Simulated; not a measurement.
# Starting-point dependence of the GW gap of SiO2 (P2_1)

Aim: G0W0 for SiO2 (P2_1) on several starting functionals, at one mesh, band count and screening cutoff.

Calculated with an electronic-structure code; G0W0 on several functionals, plane waves, PAW.

**1. Set-up**

Symmetry: P2_1, No. 4, monoclinic system. Conventional cell: a = 4.931 Å, b = 8.180 Å, c = 5.005 Å, α = 90.00°, β = 118.37°, γ = 90.00°. Nearest to Si lie 4 O at 1.60 to 1.61 Å. Nearest to Si lie 4 O at 1.60 to 1.62 Å. Nearest to O lie 2 Si at 1.61 to 1.62 Å. Nearest to O lie 2 Si at 1.60 Å. Nearest to O lie 2 Si at 1.61 Å. Nearest to O lie 2 Si at 1.61 Å. Farther neighbours and most contacts between anions are not listed.

As a file:

```cif
data_structure
_symmetry_space_group_name_H-M 'P 1'
_symmetry_Int_Tables_number 1
_cell_length_a 4.9308
_cell_length_b 8.1797
_cell_length_c 5.0051
_cell_angle_alpha 90.000
_cell_angle_beta 118.368
_cell_angle_gamma 90.000
_cell_volume 177.63
loop_
_atom_site_label
_atom_site_type_symbol
_atom_site_fract_x
_atom_site_fract_y
_atom_site_fract_z
_atom_site_occupancy
Si1 Si 0.58146 0.93778 0.34949 1
Si2 Si 0.74575 0.56366 0.30622 1
Si3 Si 0.41854 0.43778 0.65051 1
Si4 Si 0.25425 0.06366 0.69378 1
O5 O 0.45118 0.94627 0.59022 1
O6 O 0.65078 0.75069 0.30944 1
O7 O 0.10911 0.54542 0.53410 1
O8 O 0.67750 0.51129 0.96944 1
O9 O 0.54882 0.44627 0.40978 1
O10 O 0.34922 0.25069 0.69056 1
O11 O 0.89089 0.04542 0.46590 1
O12 O 0.32250 0.01129 0.03056 1
```

The cell and positions are those that the Materials Project relaxed with its own functionals (PBE, PBE+U or r2SCAN), kept fixed.

**2. G0W0 on LDA**

Now the one-shot GW correction: screening in the RPA, then the self-energy of the levels asked for. This step takes PAW set soft_1 files.

This step: G0W0 on LDA, plane waves, PAW; PAW set soft_1.

File input.yaml:

```yaml
crystal:
  lattice:
    - [4.9307837218, 0.0, 0.0]
    - [0.0, 8.17971366, 0.0]
    - [-2.3780493166, 0.0, 4.4040313598]
  atoms:
    - { symbol: Si, position: [0.58146214, 0.9377826, 0.34949101] }
    - { symbol: Si, position: [0.74575334, 0.56365971, 0.3062191] }
    - { symbol: Si, position: [0.41853786, 0.4377826, 0.65050899] }
    - { symbol: Si, position: [0.25424666, 0.06365971, 0.6937809] }
    - { symbol: O, position: [0.45117988, 0.94626616, 0.59021594] }
    - { symbol: O, position: [0.65077594, 0.75068899, 0.3094447] }
    - { symbol: O, position: [0.10910545, 0.54541515, 0.53409971] }
    - { symbol: O, position: [0.67750332, 0.51128639, 0.96943849] }
    - { symbol: O, position: [0.54882012, 0.44626616, 0.40978406] }
    - { symbol: O, position: [0.34922406, 0.25068899, 0.6905553] }
    - { symbol: O, position: [0.89089455, 0.04541515, 0.46590029] }
    - { symbol: O, position: [0.32249668, 0.01128639, 0.03056151] }
kpoints:
  mp_grid: { grid: [4, 2, 4] }
hamiltonian:
  xc: lda
  pseudopotentials: { kind: paw, paw: { folder: soft_1 }, xc_functional: pbe }
scf:
  occupations: { method: fixed }
gw:
  n_empty_bands: 452
  ecut_chi: 108
  qp_bands: [v4, c4]
  qp_kpoints: band_edges
  screening: { model: contour_deformation }
```

On the command line:

```
$ dft run input.yaml --threads 3 --pin off --max-ram 92160MiB --backend cuda --events-out ev --progress --plain --runs-dir out --devices 1 --max-vram 13GiB
```

Numbers of over 12 decimals in the logs are rounded to 6 here.

The program printed:

```text
GPUs: using 1 of 1 available (devices: 1).
Engine: dft, x86_64-unknown-linux-gnu
Pseudopotentials: kind: paw
Pseudopotential: Si, paw, valence charge 4, recommended cutoff 420 eV (normal), soft_1/Si.paw
Pseudopotential: O, paw, valence charge 6, recommended cutoff 420 eV (normal), soft_1/O.paw
Functional definition: SPW92
  exchange = slater_x
  correlation = pw_c
device memory: the entry about to start is reckoned to put 2.2 GiB on a device that reports 48.2 GiB free (of which the cap on the GPU budget leaves the run 13.0 GiB)
GPU FFT provider: cuFFT
GPU libraries: cuBLAS 13.8.2, cuFFT 12.4.0, cuSOLVER 12.3.4
Crystal: 12 atoms, lattice volume = 177.625 Å³
Basis set: ecut = 420 eV, 3479 PW (Γ)
Bands: 44, of which v1, the nominal top of the filled ones, is band 32 counted from 1 (31 counted from 0)
Symmetry: 2 space group operations
Space group: P21 (ITA 4), of the structure as read, at distance tolerance 5.6e-5 Å
k-points: 20 of 32
Non-local potential: Si, projectors of the file, l = 0: 2, l = 1: 2, l = 2: 1
Non-local potential: O, projectors of the file, l = 0: 2, l = 1: 2, l = 2: 1
PAW form: soft (Blöchl's): semilocal exchange-correlation on the pseudo side does not see the compensation charge
PAW frozen core: Si, regenerated for the run's functional, and the local potential with it (the file was generated under x = pbe(κ = 0.804, μ = 0.219515), c = pbe(β = 0.066725))
PAW frozen core: O, regenerated for the run's functional, and the local potential with it (the file was generated under x = pbe(κ = 0.804, μ = 0.219515), c = pbe(β = 0.066725))
PAW one-centre angular grid: Si, 110 points (default); XC on 64 Gauss nodes
PAW one-centre angular grid: O, 110 points (default); XC on 64 Gauss nodes
Initial density: superposition of atomic densities (chi_scale 0.1, normalization cell, long waves kept (reshape's long-wave potential 0.01 eV rms))
Initial wavefunctions: pseudopotential atomic-orbital guess
GPU buffer pool allocated for 77760 grid points (all kernels)
GPU transforms: local potential and band sums: pruned to the plane-wave sphere, on 36×60×36
Functional: x = slater, c = lda
SCF iter   1: F=—  HF=-6897.408854 eV  |F-HF|=—  |Δ(HF+E_count)|=         —  Δρ=1.17e-1  dr2=2.20e1  ethr=3.10e-3  ⟨swp⟩=4.8  Hψ=3613  notcnv=0  defer=190
preconditioner: auto → Resta (q_TF=auto, 2.301 Å⁻¹)  ε∞=2.6  [insulator: Δε(μ)=7.239 eV  Ē_g=17.864 eV  n_scr=34 (ndim 8)  ℏωp=22.3 eV  f_vac=0.128  ε∞_Penn≈2.6]
SCF iter   2: F=—  HF=-6891.100817 eV  |F-HF|=—  |Δ(HF+E_count)|=    6.31e0  Δρ=4.07e-2  dr2=1.20e0  ethr=3.10e-3  ⟨swp⟩=4.2  Hψ=2467  notcnv=0  defer=186
SCF iter   3: F=—  HF=-6890.839837 eV  |F-HF|=—  |Δ(HF+E_count)|=   2.61e-1  Δρ=1.87e-2  dr2=3.68e-1  ethr=1.87e-3  ⟨swp⟩=2.0  Hψ=840  notcnv=0  defer=199
SCF iter   4: F=—  HF=-6890.755866 eV  |F-HF|=—  |Δ(HF+E_count)|=   8.40e-2  Δρ=1.50e-3  dr2=4.18e-3  ethr=5.75e-4  ⟨swp⟩=2.8  Hψ=1414  notcnv=0  defer=200
SCF iter   5: F=—  HF=-6890.758572 eV  |F-HF|=—  |Δ(HF+E_count)|=   2.71e-3  Δρ=8.57e-4  dr2=9.34e-4  ethr=6.54e-6  ⟨swp⟩=3.0  Hψ=1559  notcnv=0  defer=200
SCF iter   6: F=—  HF=-6890.758596 eV  |F-HF|=—  |Δ(HF+E_count)|=   2.33e-5  Δρ=3.96e-4  dr2=1.96e-4  ethr=1.46e-6  ⟨swp⟩=2.0  Hψ=1419  notcnv=0  defer=200
SCF iter   7: F=—  HF=-6890.758589 eV  |F-HF|=—  |Δ(HF+E_count)|=   7.11e-6  Δρ=8.37e-5  dr2=1.11e-5  ethr=3.06e-7  ⟨swp⟩=2.0  Hψ=1232  notcnv=0  defer=200
SCF iter   8: F=—  HF=-6890.758606 eV  |F-HF|=—  |Δ(HF+E_count)|=   1.79e-5  Δρ=1.29e-5  dr2=3.42e-7  ethr=1.73e-8  ⟨swp⟩=2.2  Hψ=1349  notcnv=0  defer=181
SCF iter   9: F=—  HF=-6890.758607 eV  |F-HF|=—  |Δ(HF+E_count)|=   6.79e-7  Δρ=8.98e-6  dr2=1.02e-7  ethr=1.56e-10  ⟨swp⟩=14.4  Hψ=4785  notcnv=0
SCF iter  10: F=-6890.758607 eV  HF=-6890.758607 eV  |F-HF|=2.78e-9  |Δ(HF+E_count)|=   1.02e-8  Δρ=2.40e-6  dr2=8.02e-9  ethr=1.56e-10  ⟨swp⟩=3.0  Hψ=2021  notcnv=0
SCF 1 converged in 10 iterations: F = -6890.758607 eV  dr2 = 8.02e-9
  greatest PAW one-centre occupation: 0.855 electrons in one spin orbital (limit 2), on the O atom at site 8 (counted from 0), in its partial waves of l = 0
device memory: the entry about to start is reckoned to put 2.2 GiB (of the 2.4 GiB reckoned in all, the device holds 0.2 GiB already) on a device that reports 47.9 GiB free (of which the cap on the GPU budget leaves the run 12.8 GiB)
NSCF: frozen V_eff on 20 k-points, pencils in batches of 32, up to order 176
the band table was solved once the SCF had ended and its energy, with any forces and stress, was formed, with the checks that follow a solve (3894 applications of the Hamiltonian). They found nothing against the state; the energy, forces and stress were not computed again (output.eigenvalues in the input reference)
device memory: the entry about to start is reckoned to put 7.1 GiB on a device that reports 46.4 GiB free (of which the cap on the GPU budget leaves the run 13.0 GiB)
NSCF: frozen V_eff on 20 k-points
G₀W₀ screening: q 1/20
[... further progress lines ...]
device memory: the entry about to start is reckoned to put 0.7 GiB on a device that reports 45.6 GiB free (of which the cap on the GPU budget leaves the run 13.0 GiB)
NSCF: frozen V_eff on 1 k-points
device memory: the entry about to start is reckoned to put 0.8 GiB on a device that reports 45.6 GiB free (of which the cap on the GPU budget leaves the run 13.0 GiB)
NSCF: frozen V_eff on 1 k-points
SCF converged after 10 iterations
Free energy (F): -6890.758607 eV
Harris-Foulkes:  -6890.758607 eV  (|F-HF|=2.78e-9)
Internal energy: -6890.758607 eV  (E = F + TS)
E sigma→0 (E₀):  -6890.758607 eV
Fermi energy:    0.723056 eV
--- Per-component energies (eV) ---
  E_band       = -390.818683
  E_kinetic    = 1546.532919
  E_local      = -4634.186696  (includes V_loc(G=0)·N_el)
  E_nonlocal   = 528.967586
  E_hartree    = 1732.536191
  E_xc         = -789.547735
  E_vxc        = -919.775222  (∫ρ·V_xc dr)
  E_paw        = -3165.170951  (= ΣΔE_a)
  E_vpaw       = -377.435128  (= ΣTr[D̂ρ^β])
  E_aug_tail   = 0.006864  (compensation charges beyond the density's cutoff)
  E_ewald      = -2111.009480
  E_core_change = 1.112695  (= ΣΔE_core)
  E_smearing   = -0.000000  (= −TS)
  E_closure    = -0.000000  (closes the sum)
  Σ components = -6890.758607   (vs F -6890.758607, Δ=0.00e0)
--- Band table (eV; the first three rows and the last of 20) ---
  k-point 0: bands = [... 28 lower, 0.1400, 0.3668, 0.5836, 0.7231, 6.2336, 8.5970, 9.1437, 9.5894, ... 8 higher]
  k-point 1: bands = [... 28 lower, -0.0101, 0.2522, 0.3971, 0.7220, 7.0127, 9.1060, 9.2929, 9.6868, ... 8 higher]
  k-point 2: bands = [... 28 lower, -0.1134, -0.0206, 0.1695, 0.7211, 8.5412, 8.8338, 9.5710, 9.7201, ... 8 higher]
  k-point 19: bands = [... 28 lower, 0.0847, 0.0847, 0.3837, 0.3837, 8.9359, 8.9359, 9.4016, 9.4016, ... 8 higher]
--- G₀W₀: contour deformation, 5 samples at zero and on the imaginary axis and 2 off it, 32 q-points, 452 empty bands' worth ---
  eigenvalues of the whole cell's RPA ε∞ on this k-mesh (on a slab, of 1 + 4πα/V) = 2.1873, 2.1907, 2.1954; static W/v taken at q = 0 is 0.456329
  gw.qp_kpoints: band_edges: 20 of 20 stored k-points solved, in 1 pass; an edge of the gap read off the rows below is read off those points alone
    ik  band        ε_KS         Σx   Σc(E_QP)       V_xc       Z   E_QP_lin       E_QP  E_QP is
     0    29      0.1400   -26.4978     4.2326   -20.6027  0.8046    -1.5470    -1.5225  root
     0    30      0.3668   -26.2670     4.1717   -20.4565  0.8058    -1.2955    -1.2720  root
     0    31      0.5836   -26.6684     4.1806   -20.8885  0.8061    -1.0374    -1.0156  root
     0    32      0.7231   -26.7515     4.1824   -20.9938  0.8060    -0.8732    -0.8522  root
     0    33      6.2336    -6.2498    -3.1273   -10.8157  0.8751     7.6831     7.6722  root
     0    34      8.5970    -8.1090    -3.6900   -13.7092  0.8576    10.5308    10.5072  root
     0    35      9.1437    -5.3933    -3.0876   -10.0347  0.8700    10.7125    10.6975  root
     0    36      9.5894    -6.0156    -3.8479   -11.8351  0.8607    11.5868    11.5610  root
     1    29     -0.0101   -26.3495     4.2377   -20.4386  0.8044    -1.7084    -1.6832  root
     1    30      0.2522   -26.1967     4.1741   -20.3805  0.8055    -1.4136    -1.3898  root
     1    31      0.3971   -26.5147     4.1803   -20.7142  0.8059    -1.2458    -1.2231  root
     1    32      0.7220   -26.7837     4.1862   -21.0236  0.8060    -0.8728    -0.8519  root
     1    33      7.0127    -6.6018    -3.1293   -11.2501  0.8711     8.5444     8.5317  root
     1    34      9.1060    -8.0438    -3.6997   -13.7095  0.8551    11.0979    11.0720  root
     1    35      9.2929    -5.3696    -3.1663   -10.1247  0.8694    10.8975    10.8816  root
     1    36      9.6868    -6.4752    -3.7867   -12.2334  0.8592    11.6844    11.6583  root
     2    29     -0.1134   -26.0845     4.2050   -20.2015  0.8046    -1.8170    -1.7914  root
     2    30     -0.0206   -26.0592     4.1784   -20.2078  0.8046    -1.7189    -1.6936  root
     2    31      0.1695   -26.2503     4.1666   -20.4509  0.8057    -1.4867    -1.4632  root
     2    32      0.7211   -26.8047     4.1882   -21.0434  0.8059    -0.8728    -0.8519  root
     2    33      8.5412    -8.0145    -3.5738   -13.4554  0.8581    10.4308    10.4084  root
     2    34      8.8338    -5.8274    -2.9966   -10.3620  0.8691    10.3863    10.3718  root
     2    35      9.5710    -4.3525    -3.0666    -8.8880  0.8739    11.0534    11.0400  root
     2    36      9.7201    -7.0727    -3.7985   -12.8890  0.8569    11.7655    11.7379  root
[...]
19    29      0.0847   -26.2730     4.1934   -20.4321  0.8053    -1.5868    -1.5627  root
    19    30      0.0847   -26.2730     4.1934   -20.4321  0.8053    -1.5868    -1.5627  root
    19    31      0.3837   -26.5461     4.1942   -20.7304  0.8056    -1.2605    -1.2377  root
    19    32      0.3837   -26.5461     4.1942   -20.7304  0.8056    -1.2605    -1.2377  root
    19    33      8.9359    -7.1104    -3.4837   -12.3895  0.8616    10.7521    10.7313  root
    19    34      8.9359    -7.1104    -3.4837   -12.3895  0.8616    10.7521    10.7313  root
    19    35      9.4016    -6.8595    -3.3499   -11.9954  0.8612    11.2086    11.1876  root
    19    36      9.4016    -6.8595    -3.3499   -11.9954  0.8612    11.2086    11.1876  root
```

It took 44 s on 1 × NVIDIA H100 80GB HBM3 (shared by 6 runs) with 3 threads of AMD EPYC 7R13 (Zen 3), shared host; peak memory 2.3 GiB.

Numbers from this step:

| Property | Result |
| --- | --- |
| bands summed | 484 |
| RPA ε∞ on this mesh (eigenvalues) | 2.187, 2.191, 2.195 |
| plane waves in the screening matrix | 447 |
| q-points in the mesh | 32 |
| G0W0 gap on the mesh | 8.524 eV |
| k of the valence top | 0, 0, 0.25 |
| k of the conduction bottom | 0, 0, 0 |
| starting gap on the mesh | 5.511 eV |
| Z at the valence top | 0.8060 |
| Z at the conduction bottom | 0.8751 |
| least direct G0W0 gap on the computed points | 8.524 eV |

The gap on the mesh goes from 5.51 eV to 8.52 eV, a correction of +3.01 eV. Between the two edge states, bare exchange in place of the xc potential would open the gap by 10.33 eV, and correlation takes back 7.31 eV.

(Part 1 of 2 ends here.)

[Paths, hosts, dates, memory and timing lines, banners, echoed tables and standing remarks are left out of the program output.]

[Logs are printed without paths, hosts, clocks, repeated set-up lines and the standing remarks that a program may print on its own settings, such as how far it seeks lower states.]

[Runs of the session that timed out or met a known fault of the program may be left out.]

[Cells called generated may have been cut or substituted from an entry of the Crystallography Open Database or the Materials Project.]

[Hosts, paths, dates, database ids (printed as entryN), source tags and the programs' standing remarks are cut or masked in the printed files.]
